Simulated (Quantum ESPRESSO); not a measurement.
# Fixed-spin-moment curve of TiCo3

Aim: the energy of TiCo3 as a function of the total spin moment of its primitive cell.

Method: PBE; plane waves with GBRV 1.5 PBE potentials, no spin-orbit coupling, in Quantum ESPRESSO 7.5.

### Step 1. The structure

The structure is cubic, space group Pm-3m (No. 221). The conventional cell has a = 3.571 Å, b = 3.571 Å, c = 3.571 Å, α = 90.00°, β = 90.00°, γ = 90.00°. Nearest to Ti lie 12 Co at 2.53 Å. Co has 4 Ti at 2.53 Å and 8 Co at 2.53 Å nearest. Farther neighbours are not listed.

The cell comes from the Crystallography Open Database.

### Step 2. The free run

The input, pw.in:

```
&CONTROL
  calculation = 'scf'
  prefix = 'pwscf'
  outdir = './tmp'
  pseudo_dir = './pseudo'
  disk_io = 'nowf'
  tprnfor = .true.
  tstress = .true.
/
&SYSTEM
  ibrav = 0
  celldm(1) = 8
  nat = 4
  ntyp = 2
  ecutwfc = 40
  ecutrho = 280
  nbnd = 44
  occupations = 'smearing'
  smearing = 'fd'
  degauss = 0.00734986
  nspin = 2
  starting_magnetization(1) = 0
  starting_magnetization(2) = 0.1176
/
&ELECTRONS
  conv_thr = 8d-09
  electron_maxstep = 150
  mixing_beta = 0.3
/
ATOMIC_SPECIES
Ti     47.8670 ti_pbe_v1.4.uspp.F.UPF
Co     58.9332 co_pbe_v1.2.uspp.F.UPF
CELL_PARAMETERS alat
   0.8435264988798    0.0000000000000    0.0000000000000
   0.0000000000000    0.8435264988798    0.0000000000000
   0.0000000000000    0.0000000000000    0.8435264988798
ATOMIC_POSITIONS crystal
Ti      0.0000000000    0.0000000000    0.0000000000
Co      0.0000000000    0.5000000000    0.5000000000
Co      0.5000000000    0.0000000000    0.5000000000
Co      0.5000000000    0.5000000000    0.0000000000
K_POINTS automatic
8 8 8 0 0 0
```

The run is started by

```sh
OMP_NUM_THREADS=1 mpirun -n 2 pw.x -nk 2 -in pw.in > pw.out
```

The log of the run:

```text
Program PWSCF v.7.5 starts

     Message from routine setup:
     using ibrav=0 with symmetry is DISCOURAGED, use correct ibrav instead

     K-points division:     npool     =       2
     Subspace diagonalization in iterative solution of the eigenvalue problem:

     G-vector sticks info
     --------------------
     sticks:   dense  smooth     PW     G-vecs:    dense   smooth      PW
     Sum        1005     577    185                24207    10443    1863

     Using Slab Decomposition

     bravais-lattice index     =            0
     lattice parameter (alat)  =       8.0000  a.u.
     unit-cell volume          =     307.3025 (a.u.)^3
     number of atoms/cell      =            4
     number of atomic types    =            2
     number of electrons       =        63.00
     number of Kohn-Sham states=           44
     kinetic-energy cutoff     =      40.0000  Ry
     charge density cutoff     =     280.0000  Ry
     scf convergence threshold =      8.0E-09
     mixing beta               =       0.3000
     number of iterations used =            8  plain     mixing
     Exchange-correlation= SLA  PW   PBE  PBE
                           (   1   4   3   4   0   0   0)

     celldm(1)=   8.000000  celldm(2)=   0.000000  celldm(3)=   0.000000
     celldm(4)=   0.000000  celldm(5)=   0.000000  celldm(6)=   0.000000

     crystal axes: (cart. coord. in units of alat)
               a(1) = (   0.843526   0.000000   0.000000 )
               a(2) = (   0.000000   0.843526   0.000000 )
               a(3) = (   0.000000   0.000000   0.843526 )

     reciprocal axes: (cart. coord. in units 2 pi/alat)
               b(1) = (  1.185499  0.000000  0.000000 )
               b(2) = (  0.000000  1.185499  0.000000 )
               b(3) = (  0.000000  0.000000  1.185499 )

     PseudoPot. # 1 for Ti read from file:
     ti_pbe_v1.4.uspp.F.UPF
     Pseudo is Ultrasoft + core correction, Zval = 12.0
     Generated by new atomic code, or converted to UPF format
     Using radial grid of  851 points,  6 beta functions with:
                l(1) =   0
                l(2) =   0
                l(3) =   1
                l(4) =   1
                l(5) =   2
                l(6) =   2
     Q(r) pseudized with  6 coefficients,  rinner =    1.000   1.000   1.000
                                                       1.000   1.000

     PseudoPot. # 2 for Co read from file:
     co_pbe_v1.2.uspp.F.UPF
     Pseudo is Ultrasoft + core correction, Zval = 17.0
     Generated by new atomic code, or converted to UPF format
     Using radial grid of  863 points,  6 beta functions with:
                l(1) =   0
                l(2) =   0
                l(3) =   1
                l(4) =   1
                l(5) =   2
                l(6) =   2
     Q(r) pseudized with  8 coefficients,  rinner =    1.200   1.200   1.200
                                                       1.200   1.200

     atomic species   valence    mass     pseudopotential
     Ti               12.00    47.86700     Ti( 1.00)
     Co               17.00    58.93320     Co( 1.00)

     Starting magnetic structure
     atomic species   magnetization
     Ti              0.000
     Co              0.118

     48 Sym. Ops., with inversion, found

   Cartesian axes

     site n.     atom                  positions (alat units)
         1        Ti     tau(   1) = (   0.0000000   0.0000000   0.0000000  )
         2        Co     tau(   2) = (   0.0000000   0.4217632   0.4217632  )
         3        Co     tau(   3) = (   0.4217632   0.0000000   0.4217632  )
         4        Co     tau(   4) = (   0.4217632   0.4217632   0.0000000  )

     number of k points=    35  Fermi-Dirac smearing, width (Ry)=  0.0073
                       cart. coord. in units 2pi/alat
        k(    1) = (   0.0000000   0.0000000   0.0000000), wk =   0.0019531
        k(    2) = (   0.0000000   0.0000000   0.1481874), wk =   0.0117188
        k(    3) = (   0.0000000   0.0000000   0.2963748), wk =   0.0117188
        k(    4) = (   0.0000000   0.0000000   0.4445622), wk =   0.0117188
        k(    5) = (   0.0000000   0.0000000  -0.5927496), wk =   0.0058594
        [... 30 further k-points ...]

     Dense  grid:    24207 G-vectors     FFT dimensions: (  36,  36,  36)

     Smooth grid:    10443 G-vectors     FFT dimensions: (  27,  27,  27)

     Check: negative core charge=   -0.000046
     Generating pointlists ...
     new r_m :   0.2460 (alat units)  1.9683 (a.u.) for type    1
     new r_m :   0.2460 (alat units)  1.9683 (a.u.) for type    2

     Initial potential from superposition of free atoms

     starting charge      58.9999, renormalised to      63.0000

     negative rho (up, down):  7.968E-04 7.986E-04
     Starting wfcs are   49 randomized atomic wfcs

     Self-consistent Calculation

     iteration #  1     ecut=    40.00 Ry     beta= 0.30
     Davidson diagonalization with overlap
     ethr =  1.00E-02,  avg # of iterations =  3.0

     negative rho (up, down):  1.522E-04 1.266E-04

     total energy              =    -989.31307137 Ry
     estimated scf accuracy    <      74.99522207 Ry

     total magnetization       =     1.22 Bohr mag/cell
     absolute magnetization    =     1.52 Bohr mag/cell

     iteration #  2     ecut=    40.00 Ry     beta= 0.30
     Davidson diagonalization with overlap
     ethr =  1.00E-02,  avg # of iterations =  3.1

     negative rho (up, down):  2.717E-04 2.489E-04

     total energy              =   -1013.61372915 Ry
     estimated scf accuracy    <      46.65897524 Ry

     total magnetization       =     0.42 Bohr mag/cell
     absolute magnetization    =     0.47 Bohr mag/cell

     iteration #  3     ecut=    40.00 Ry     beta= 0.30
     Davidson diagonalization with overlap
     ethr =  1.00E-02,  avg # of iterations =  2.0

     negative rho (up, down):  2.890E-04 2.667E-04

     total energy              =   -1016.41353044 Ry
     estimated scf accuracy    <       6.97705195 Ry

     total magnetization       =     1.85 Bohr mag/cell
     absolute magnetization    =     2.17 Bohr mag/cell

     [... further iterations left out ...]

     iteration # 27     ecut=    40.00 Ry     beta= 0.30
     Davidson diagonalization with overlap
     ethr =  1.07E-10,  avg # of iterations =  2.0

     negative rho (up, down):  7.359E-04 5.294E-04

     total energy              =   -1014.79065039 Ry
     estimated scf accuracy    <       0.00000008 Ry

     total magnetization       =     2.54 Bohr mag/cell
     absolute magnetization    =     3.83 Bohr mag/cell

     iteration # 28     ecut=    40.00 Ry     beta= 0.30
     Davidson diagonalization with overlap
     ethr =  1.07E-10,  avg # of iterations =  2.0

     negative rho (up, down):  7.357E-04 5.295E-04

     total energy              =   -1014.79065046 Ry
     estimated scf accuracy    <          8.9E-09 Ry

     total magnetization       =     2.54 Bohr mag/cell
     absolute magnetization    =     3.83 Bohr mag/cell

     iteration # 29     ecut=    40.00 Ry     beta= 0.30
     Davidson diagonalization with overlap
     ethr =  1.41E-11,  avg # of iterations =  3.0

     negative rho (up, down):  7.360E-04 5.293E-04

     total energy              =   -1014.79065050 Ry
     estimated scf accuracy    <       0.00000001 Ry

     total magnetization       =     2.54 Bohr mag/cell
     absolute magnetization    =     3.83 Bohr mag/cell

     iteration # 30     ecut=    40.00 Ry     beta= 0.30
     Davidson diagonalization with overlap
     ethr =  1.41E-11,  avg # of iterations =  2.3

     negative rho (up, down):  7.359E-04 5.293E-04

     Magnetic moment per site  (integrated on atomic sphere of radius R)
     atom   1 (R=0.246)  charge= 10.0065  magn= -0.3786
     atom   2 (R=0.246)  charge= 15.7703  magn=  1.0557
     atom   3 (R=0.246)  charge= 15.7703  magn=  1.0557
     atom   4 (R=0.246)  charge= 15.7703  magn=  1.0557

     End of self-consistent calculation

     [... lines left out ...]
     the Fermi energy is    18.3023 ev

!    total energy              =   -1014.79065054 Ry
     estimated scf accuracy    <          1.6E-09 Ry
     smearing contrib. (-TS)   =      -0.01134823 Ry
     internal energy E=F+TS    =   -1014.77930231 Ry

     The total energy is F=E-TS. E is the sum of the following terms:
     one-electron contribution =    -514.99434077 Ry
     hartree contribution      =     296.80874621 Ry
     xc contribution           =    -116.17548019 Ry
     ewald contribution        =    -680.41822755 Ry

     total magnetization       =     2.54 Bohr mag/cell
     absolute magnetization    =     3.83 Bohr mag/cell

     convergence has been achieved in  30 iterations

     negative rho (up, down):  7.359E-04 5.293E-04

     Forces acting on atoms (cartesian axes, Ry/au):

     atom    1 type  1   force =     0.00000000    0.00000000    0.00000000
     atom    2 type  2   force =     0.00000000    0.00000000    0.00000000
     atom    3 type  2   force =     0.00000000    0.00000000    0.00000000
     atom    4 type  2   force =     0.00000000    0.00000000    0.00000000

     Total force =     0.000000     Total SCF correction =     0.000000

     Computing stress (Cartesian axis) and pressure

     negative rho (up, down):  7.359E-04 5.293E-04
          total   stress  (Ry/bohr**3)                   (kbar)     P=       56.03
   0.00038087   0.00000000   0.00000000           56.03        0.00        0.00
   0.00000000   0.00038087   0.00000000            0.00       56.03        0.00
   0.00000000   0.00000000   0.00038087            0.00        0.00       56.03

=------------------------------------------------------------------------------=
   JOB DONE.
=------------------------------------------------------------------------------=
```

Run time: 86 s. Hardware: 2 MPI ranks of Arm Neoverse V2, shared host; peak memory 0.26 GiB; 2.9 min of CPU time.

Spin moment in the atom's sphere by atom:

```csv
atom,spin moment in the atom's sphere (μB)
Ti1,-0.38
Co2,1.06
Co3,1.06
Co4,1.06
```

Read from the output:

```yaml
smearing_term_ts: 0.1544 eV
pressure: 5.603 GPa
magnetization: 2.541 μB
absolute_magnetization: 3.828 μB
final_state: ferrimagnetic
```

### Step 3. Moment fixed at 0 μB

The two spin channels are filled to separate Fermi energies, so that the total moment meets the target. Half of the up one less the down one is the slope dE/dM.

pw.in, as its differences from that of step 2:

```diff
@@ -16,3 +16,3 @@
   ecutrho = 280
-  nbnd = 44
+  nbnd = 43
   occupations = 'smearing'
@@ -22,3 +22,4 @@
   starting_magnetization(1) = 0
-  starting_magnetization(2) = 0.1176
+  starting_magnetization(2) = 0.0059
+  tot_magnetization = 0
 /
```

The log of the run:

```text
     [... lines left out ...]
Program PWSCF v.7.5 starts
     [... lines left out ...]
     number of atoms/cell      =            4
     [... lines left out ...]
     number of electrons       =        63.00 (up:  31.50, down:  31.50)
     number of Kohn-Sham states=           43
     kinetic-energy cutoff     =      40.0000  Ry
     charge density cutoff     =     280.0000  Ry
     scf convergence threshold =      8.0E-09
     [... lines left out ...]
     48 Sym. Ops., with inversion, found
     [... lines left out ...]
     number of k points=    35  Fermi-Dirac smearing, width (Ry)=  0.0073
     [... lines left out ...]
     iteration # 22     ecut=    40.00 Ry     beta= 0.30
     [... lines left out ...]
     Magnetic moment per site  (integrated on atomic sphere of radius R)
     atom   1 (R=0.246)  charge=  9.9964  magn=  0.0000
     atom   2 (R=0.246)  charge= 15.7758  magn=  0.0000
     atom   3 (R=0.246)  charge= 15.7758  magn=  0.0000
     atom   4 (R=0.246)  charge= 15.7758  magn=  0.0000
     [... lines left out ...]
     the spin up/dw Fermi energies are    18.1451   18.1451 ev
!    total energy              =   -1014.78768502 Ry
     estimated scf accuracy    <          1.2E-09 Ry
     smearing contrib. (-TS)   =      -0.01290295 Ry
     [... lines left out ...]
     total magnetization       =    -0.00 Bohr mag/cell
     absolute magnetization    =     0.00 Bohr mag/cell
     convergence has been achieved in  22 iterations
     [... lines left out ...]
     Total force =     0.000000     Total SCF correction =     0.000000
     [... lines left out ...]
          total   stress  (Ry/bohr**3)                   (kbar)     P=        8.28
     [... lines left out ...]
```

Wall time 64 s (2 MPI ranks); peak memory 0.26 GiB.

Numbers from this step:

```
magnetization                                 : 0 μB
absolute magnetization                        : 0 μB
half the difference of the two Fermi energies : 0 meV
largest moment                                : 0 μB
```

### Step 4. Moment fixed at 0.434 μB

pw.in, as its differences from that of step 3:

```diff
@@ -16,3 +16,3 @@
   ecutrho = 280
-  nbnd = 43
+  nbnd = 44
   occupations = 'smearing'
@@ -22,4 +22,4 @@
   starting_magnetization(1) = 0
-  starting_magnetization(2) = 0.0059
-  tot_magnetization = 0
+  starting_magnetization(2) = 0.0085
+  tot_magnetization = 0.434
 /
```

The log of the run:

```text
     [... lines left out ...]
Program PWSCF v.7.5 starts
     [... lines left out ...]
     number of atoms/cell      =            4
     [... lines left out ...]
     number of electrons       =        63.00 (up:  31.72, down:  31.28)
     number of Kohn-Sham states=           44
     kinetic-energy cutoff     =      40.0000  Ry
     charge density cutoff     =     280.0000  Ry
     scf convergence threshold =      8.0E-09
     [... lines left out ...]
     48 Sym. Ops., with inversion, found
     [... lines left out ...]
     number of k points=    35  Fermi-Dirac smearing, width (Ry)=  0.0073
     [... lines left out ...]
     iteration # 20     ecut=    40.00 Ry     beta= 0.30
     [... lines left out ...]
     Magnetic moment per site  (integrated on atomic sphere of radius R)
     atom   1 (R=0.246)  charge=  9.9967  magn= -0.0677
     atom   2 (R=0.246)  charge= 15.7755  magn=  0.1813
     atom   3 (R=0.246)  charge= 15.7755  magn=  0.1813
     atom   4 (R=0.246)  charge= 15.7755  magn=  0.1813
     [... lines left out ...]
     the spin up/dw Fermi energies are    18.1458   18.1591 ev
!    total energy              =   -1014.78780101 Ry
     estimated scf accuracy    <          2.8E-09 Ry
     smearing contrib. (-TS)   =      -0.01287054 Ry
     [... lines left out ...]
     total magnetization       =     0.43 Bohr mag/cell
     absolute magnetization    =     0.66 Bohr mag/cell
     convergence has been achieved in  20 iterations
     [... lines left out ...]
     Total force =     0.000000     Total SCF correction =     0.000000
     [... lines left out ...]
          total   stress  (Ry/bohr**3)                   (kbar)     P=        9.52
     [... lines left out ...]
```

The job ended after 58 s (2 MPI ranks; peak memory 0.26 GiB).

Spin moment in the atom's sphere by atom:

```csv
atom,spin moment in the atom's sphere (μB)
Ti1,-0.068
Co2,0.181
Co3,0.181
Co4,0.181
```

This step gave:

```yaml
magnetization: 0.434 μB
absolute_magnetization: 0.66 μB
half_the_difference_of_the_two_fermi_energies: -6.6 meV
```

### Step 5. Moment fixed at 0.868 μB

pw.in, as its differences from that of step 4:

```diff
@@ -22,4 +22,4 @@
   starting_magnetization(1) = 0
-  starting_magnetization(2) = 0.0085
-  tot_magnetization = 0.434
+  starting_magnetization(2) = 0.017
+  tot_magnetization = 0.868
 /
```

The log of the run:

```text
     [... lines left out ...]
Program PWSCF v.7.5 starts
     [... lines left out ...]
     number of atoms/cell      =            4
     [... lines left out ...]
     number of electrons       =        63.00 (up:  31.93, down:  31.07)
     number of Kohn-Sham states=           44
     kinetic-energy cutoff     =      40.0000  Ry
     charge density cutoff     =     280.0000  Ry
     scf convergence threshold =      8.0E-09
     [... lines left out ...]
     48 Sym. Ops., with inversion, found
     [... lines left out ...]
     number of k points=    35  Fermi-Dirac smearing, width (Ry)=  0.0073
     [... lines left out ...]
     iteration # 19     ecut=    40.00 Ry     beta= 0.30
     [... lines left out ...]
     Magnetic moment per site  (integrated on atomic sphere of radius R)
     atom   1 (R=0.246)  charge=  9.9976  magn= -0.1348
     atom   2 (R=0.246)  charge= 15.7749  magn=  0.3626
     atom   3 (R=0.246)  charge= 15.7749  magn=  0.3626
     atom   4 (R=0.246)  charge= 15.7749  magn=  0.3626
     [... lines left out ...]
     the spin up/dw Fermi energies are    18.1611   18.1811 ev
!    total energy              =   -1014.78806999 Ry
     estimated scf accuracy    <          8.8E-10 Ry
     smearing contrib. (-TS)   =      -0.01303375 Ry
     [... lines left out ...]
     total magnetization       =     0.87 Bohr mag/cell
     absolute magnetization    =     1.32 Bohr mag/cell
     convergence has been achieved in  19 iterations
     [... lines left out ...]
     Total force =     0.000000     Total SCF correction =     0.000000
     [... lines left out ...]
          total   stress  (Ry/bohr**3)                   (kbar)     P=       14.06
     [... lines left out ...]
```

It took 57 s on 2 MPI ranks; peak memory 0.26 GiB.

Numbers from this step:

| Property | Result |
| --- | --- |
| magnetization | 0.868 μB |
| absolute magnetization | 1.321 μB |
| half the difference of the two Fermi energies | -10 meV |
| largest moment | 0.3626 μB |

### Step 6. The curve

The runs not shown differ in the target, the start and the number of states alone. The point at 2.54 μB is the free run, entered with slope zero.

Energy over the lowest against total spin moment:

```csv
total spin moment (μB a cell),energy over the lowest (meV a cell)
0.00,40.3
0.43,38.8
0.87,35.1
1.30,29.6
1.74,20.3
2.17,7.39
2.54,0
2.60,0.424
3.04,85.2
3.47,316
3.91,571
4.34,840
```

The dE/dM by total spin moment:

```csv
total spin moment (μB a cell),dE/dM (meV/μB)
0.00,-0.00127
0.43,-6.65
0.87,-10.00
1.30,-16.3
1.74,-26.6
2.17,-30.0
2.54,0
2.60,14.0
3.04,477
3.47,567
3.91,606
4.34,633
```

The largest site moment by total spin moment:

```csv
total spin moment (μB a cell),largest site moment (μB)
0.00,0
0.43,0.181
0.87,0.363
1.30,0.546
1.74,0.730
2.17,0.911
2.54,1.06
2.60,1.08
3.04,1.19
3.47,1.29
3.91,1.39
4.34,1.49
```

### Step 7. What came out

| Property | Result |
| --- | --- |
| moment of the free run | 2.54 μB a cell |
| energy at zero total moment | 40.3 meV a cell over the lowest |
| ΔE/ΔM² from the lowest point to 3.04 and to 2.17 μB | 344 and 54 meV/μB² |

In words: At zero total moment the site moments vanish, so the 40 meV a cell is the energy of forming them. The points show one minimum alone. All runs start parallel; opposed orders may lie lower. Energies are free energies at an electronic temperature of 1160 K, which lowers moments and differences where the moments are itinerant.

[Logs and program files are shortened in this print: banners, set-up blocks, solver, clock and traceback lines can be left out without a mark of their own.]

[Logs are printed without paths, hosts, clocks, repeated set-up lines and the standing remarks that a program may print on its own settings, such as how far it seeks lower states.]

[Hosts, paths, dates, database ids (printed as entryN), source tags and the programs' standing remarks are cut or masked in the printed files.]

[Where a cell is said to come from a database of computed structures, the database is the Materials Project.]
